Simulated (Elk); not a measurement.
# TiSe2: what the settings do to the optical spectrum, part 2 of 2

Aim: to see which settings the spectrum of TiSe2 depends on, and what each costs. The cell comes from an older database entry, whose edges can differ from later determinations, mostly by under a per cent.

Elk 11.2.3 (patched build); DFT, LDA, all-electron APW+lo, Dirac cores, scalar-relativistic bands, independent-particle optical response without local fields.

So far. Step 5 (Functional PBE): The Drude plasma energy along the first axis goes from 2.16 to 2.07 eV, at 1.3 times the base run's time with the bands' step included (this step alone took 1.9 s, against 1.8 s). Step 7 (Functional TB-mBJ): The Drude plasma energy along the first axis goes from 2.16 to 1.51 eV, at 11 times the base run's time with the bands' step included (this step alone took 2 s, against 1.8 s).

## Step 8: Ground state with TB-mBJ and spin-orbit coupling

This step: DFT, mBJ, all-electron APW+lo, Dirac cores, scalar-relativistic bands with second-variational spin-orbit coupling, ground state (Elk 11.2.3 (patched build)).

The input, elk.in:

```
tasks
  1
  120

xctype
  100 208 12

metagga
  .true.

nempty
  9

lorbcnd
  .true.

rgkmax
  7.0

spinorb
  .true.

cmagz
  .true.

swidth
  0.0018375

maxscl
  100

epsengy
  1e-05

sppath
  './'

avec
  6.682071576697 0.000000000000 0.000000000000
  -3.341035788348 5.786843735325 0.000000000000
  0.000000000000 0.000000000000 11.345915652253

atoms
  2
  'Se.in'
  2
  0.666666666667 0.333333333333 0.744800000000   0.000 0.000 0.000
  0.333333333333 0.666666666667 0.255200000000   0.000 0.000 0.000
  'Ti.in'
  1
  0.000000000000 0.000000000000 0.000000000000   0.000 0.000 0.000

ngridk
  9 9 5
```

Launch:

```
$ OMP_NUM_THREADS=4 elk
```

Numbers of over 12 decimals in the logs are rounded to 6 here.

The program printed:

```text
(target) :   0.4381508401E-01 (   1000000.000    )
Absolute change in total energy (target)   :   0.4050842563E-04 (  0.1000000000E-04)

[... 0 loops left out ...]

┌─────────────────┐
│ Loop number : 3 │
└─────────────────┘

Energies :
 Fermi                       :     0.215340
 sum of occupied eigenvalues :     -3323.2469050404
 electron kinetic            :      5845.5078422266
 core electron kinetic       :      5363.8078860162
 Coulomb                     :     -11341.309319066
 Coulomb potential           :     -8872.9915753495
[...]
total calculated charge     :    89.99893364
 total charge                :    90.00000000
 error                       :   0.1066359542E-02

Moments :
 interstitial                :   0.4357524238E-23
 muffin-tins
  species : 1 (Se)
   atom 1                    :   0.8319783012E-27
   atom 2                    :   0.8319783012E-27
  species : 2 (Ti)
   atom 1                    :   0.1083228680E-23
 total in muffin-tins        :   0.1084892637E-23
 total moment                :   0.5442416875E-23

Tran-Blaha '09 constant c :    1.231899343

┌──────────────────────────────┐
│ Self-consistent loop stopped │
└──────────────────────────────┘

Wrote STATE.OUT
[key lines of the parts left out:]
total energy                :     -5495.8016286556
```

Elapsed: 1.8 min, on 4 threads of Arm Neoverse V1, shared host; peak memory 0.88 GiB.

Read-outs, printed or worked out from the files:

```
Fermi energy           : 5.860 eV
DOS at the Fermi level : 0.5641 states/eV/cell
total moment           : 5.44e-24 μB
```

## Step 9: Spin-orbit coupling, TB-mBJ

Spin-orbit coupling splits p, d and f bands, most on heavy atoms, and doubles the states to solve for.

This step: DFT, mBJ, all-electron APW+lo, Dirac cores, scalar-relativistic bands with second-variational spin-orbit coupling, independent-particle optical response without local fields (Elk 11.2.3 (patched build)).

elk.in, as its differences from that of step 8:

```diff
@@ -1,4 +1,10 @@
 tasks
-  1
-  120
+  121
+
+optcomp
+  1 1
+  3 3
+
+intraband
+  .true.
 
@@ -26,9 +32,7 @@
 swidth
-  0.0018375
+  0.0055124
 
-maxscl
-  100
-
-epsengy
-  1e-05
+wplot
+  400 100 0
+  0.0 0.58799
```

Launch:

```
$ OMP_NUM_THREADS=4 elk
```

The program printed:

```text
┌─────────────────────────────────┐
│ Elk code version 11.2.3 started │
└─────────────────────────────────┘

Info(readinput): parameters set by metagga option
 lmaxi : 2
 gmaxvr :    16.00000000
 nrmtscf :    3.000000000
 msmgmt : 4
 epspot :    1000000.000
 epsengy :   0.1000000000E-05
 rminall :   0.1000000000E-04

┌────────────────────┐
│ Current task : 121 │
└────────────────────┘

Warning(chksvso): spin-orbit splittings by the second variation are low [figures from our tests cut]: local-orbitals by j (lorbdm 7 and 8, zora) mend levels alone
Info(checkmt): changed muffin-tin radius of species 1 (Se) from   2.4000 to   2.3868
Info(checkmt): changed muffin-tin radius of species 2 (Ti) from   2.4000 to   2.3868

Warning(init1): few empty states an atom for a second variation :    9.000000000
 they are its basis, with spin, DFT+U, afieldc (12 by default), in Hartree-Fock and RDMFT; 30 and more for pressures

Info(dielectric):
 dielectric tensor written to EPSILON_ij.OUT
 optical conductivity written to SIGMA_ij.OUT
 plasma frequency written to PLASMA_ij.OUT
 for components
  i = 1, j = 1
  i = 3, j = 3

┌──────────────────┐
│ Elk code stopped │
└──────────────────┘
```

Elapsed: 6.9 s, on 4 threads; peak memory 0.06 GiB; 27 s of CPU time.

Numbers from this step:

| Property | Result |
| --- | --- |
| Drude plasma energy, first axis | 1.528 eV |

TB-mBJ gaps from this build of Elk lie 0.1 to 0.25 eV off published all-electron values in test cases.

The runs together, line E ∥ x. Im ε, E ∥ x against photon energy; read off at these points:

| photon energy (eV) | functional TB-mBJ | spin-orbit coupling, TB-mBJ |
| --- | --- | --- |
| 0.50 | 14.7 | 13.6 |
| 1.00 | 22.7 | 23.8 |
| 1.12 | 26.6 | 27.5 |
| 1.40 | 26.9 | 25.3 |
| 1.50 | 26.5 | 27.0 |
| 2.00 | 10.3 | 10.5 |
| 2.50 | 8.55 | 8.77 |
| 3.00 | 12.1 | 12.1 |
| 3.32 | 13.9 | 13.9 |
| 3.36 | 13.9 | 13.8 |
| 3.50 | 12.7 | 12.4 |
| 4.00 | 11.1 | 11.0 |
| 4.50 | 9.70 | 9.58 |
| 5.00 | 5.81 | 5.89 |
| 5.50 | 4.80 | 4.79 |
| 6.00 | 3.36 | 3.34 |
| 6.50 | 1.76 | 1.79 |
| 7.00 | 1.45 | 1.47 |
| 7.50 | 1.72 | 1.78 |
| 8.00 | 2.11 | 2.22 |
| 8.50 | 3.16 | 3.23 |
| 9.00 | 4.78 | 4.70 |
| 9.50 | 4.67 | 4.64 |
| 10.00 | 4.99 | 5.00 |
| 10.24 | 5.30 | 5.19 |
| 10.50 | 4.74 | 4.75 |
| 11.00 | 3.65 | 3.60 |
| 11.50 | 3.17 | 3.21 |
| 12.00 | 2.98 | 2.96 |
| 12.50 | 2.55 | 2.52 |
| 13.00 | 2.24 | 2.25 |
| 13.50 | 2.09 | 2.09 |
| 14.00 | 1.65 | 1.65 |
| 14.50 | 1.62 | 1.61 |
| 15.00 | 1.19 | 1.19 |
| 15.50 | 1.09 | 1.09 |

Against “functional TB-mBJ”: The Drude plasma energy along the first axis goes from 1.51 to 1.53 eV, in 59 % of that run's time with the bands' step included (this step alone took 6.9 s, against 2 s). Some of the saving comes from restarting its ground state from the converged density.

## Step 10: Cost and result

Times include the step that made the bands; memory is that of the last step alone.

Times are for 4 threads of Arm Neoverse V1, shared host. The runs compared:

| no. | run | Drude plasma energy, first axis (eV) | time | memory (GiB) |
| --- | --- | --- | --- | --- |
| 1 | independent particles | 2.160 | 17 s | 0.04 |
| 2 | functional PBE | 2.073 | 22 s | 0.04 |
| 3 | functional TB-mBJ | 1.505 | 3.2 min | 0.06 |
| 4 | spin-orbit coupling, TB-mBJ | 1.528 | 1.9 min | 0.06 |

## Step 11: Outcome

```yaml
drude_plasma_energy_first_axis: 2.16 eV
```

The Drude plasma energy along the first axis moves most in “functional TB-mBJ” (-30 %), “functional PBE” (-4 %) and “spin-orbit coupling, TB-mBJ, against functional TB-mBJ” (+2 %). Along x the bare Drude plasma energy is 2.2 eV; Re ε first rises through zero at 0.32 eV, far lower, because interband transitions screen the carriers. Im ε is 21 there, so the loss peak at that energy is weak. Across the runs of step 10 the Drude plasma energy, first axis runs from 1.51 eV (functional TB-mBJ) to 2.16 eV (independent particles), while the wall time spans a factor of 11. The carriers' damping of 0.15 eV is typed, not computed; at 0.8 eV the carriers give 4 % of Im ε along the first axis; the rest comes from the sum over bands, which at low energy also holds close bands and the noise of the mesh. The run has no spin polarisation; magnetic order or correlation, untested here, could change the spectrum. In the base run the sum runs over mesh points 0.23 Å⁻¹ apart with no interpolation, so peaks are partly noise of the mesh, and the Drude plasma energy, a sum over the Fermi surface, isn't converged.

[Machine, clock and banner lines and Python warnings are left out of the logs.]

[Logs are printed without paths, hosts, clocks, repeated set-up lines and the standing remarks that a program may print on its own settings, such as how far it seeks lower states.]

[Hosts, paths, dates, database ids (printed as entryN), source tags and the programs' standing remarks are cut or masked in the printed files.]
